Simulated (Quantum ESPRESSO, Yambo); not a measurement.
Two runs on RbCl (Fm-3m).

```cif
data_structure
_symmetry_space_group_name_H-M 'P 1'
_symmetry_Int_Tables_number 1
_cell_length_a 4.6521
_cell_length_b 4.6521
_cell_length_c 4.6521
_cell_angle_alpha 60.000
_cell_angle_beta 60.000
_cell_angle_gamma 60.000
_cell_volume 71.19
loop_
_atom_site_label
_atom_site_type_symbol
_atom_site_fract_x
_atom_site_fract_y
_atom_site_fract_z
_atom_site_occupancy
Rb1 Rb 0.00000 0.00000 0.00000 1
Cl2 Cl 0.50000 0.50000 0.50000 1
```

The cell and positions come from the Crystallography Open Database and are kept as given unless a step says otherwise.

The first (Yambo, G0W0 on PBE, norm-conserving files, 4×4×4 mesh, 194 bands, screening to 176.9 eV, Godby-Needs plasmon pole) moved the gap on the mesh from 5.00 eV to 7.84 eV.

Question: What gap does the second give (Yambo, G0W0 on PBE with spin-orbit coupling, norm-conserving files, 4×4×4 mesh, 146 bands, screening to 108.8 eV, Godby-Needs plasmon pole)?

7.60 eV, that is −0.24 eV from the first. Spin-orbit coupling splits the edge states.

In the G0W0 run levels were corrected at 1 k point alone, so a gap called «on the mesh» is the least over those, and an edge elsewhere would be missed.

Measured cost of this study's runs, whether or not they are used above (RbCl, 2 atoms, cutoff 50 Ry), on shared hosts:

| program | run | level | k-mesh | bands | screening cutoff | frequencies | hardware | wall time |
| --- | --- | --- | --- | --- | --- | --- | --- | --- |
| Quantum ESPRESSO's pw.x | SCF | PBE | 6×6×6 | – | – | – | 4 MPI ranks of Arm Neoverse V1 | 3.6 s |
| Quantum ESPRESSO's pw.x | states at fixed density | PBE | 4×4×4 | 194 | – | – | 4 MPI ranks of Arm Neoverse V1 | 12 s |
| Quantum ESPRESSO's pw.x | SCF | PBE, spin-orbit | 6×6×6 | – | – | – | 4 MPI ranks of Arm Neoverse V1 | 13 s |
| Quantum ESPRESSO's pw.x | states at fixed density | PBE, spin-orbit | 4×4×4 | 388 | – | – | 4 MPI ranks of Arm Neoverse V1 | 83 s |

Each time is that of one step. Some steps read the files of earlier runs, which need not all be listed here.

[Paths, hosts, dates, memory and timing lines, banners, echoed tables and standing remarks are left out of the program output.]

[Logs are printed without paths, hosts, clocks, repeated set-up lines and the standing remarks that a program may print on its own settings, such as how far it seeks lower states.]

[Runs of the session that timed out or met a known fault of the program may be left out.]

[Hosts, paths, dates, database ids (printed as entryN), source tags and the programs' standing remarks are cut or masked in the printed files.]

[This study's Quantum ESPRESSO runs used version 7.5.]
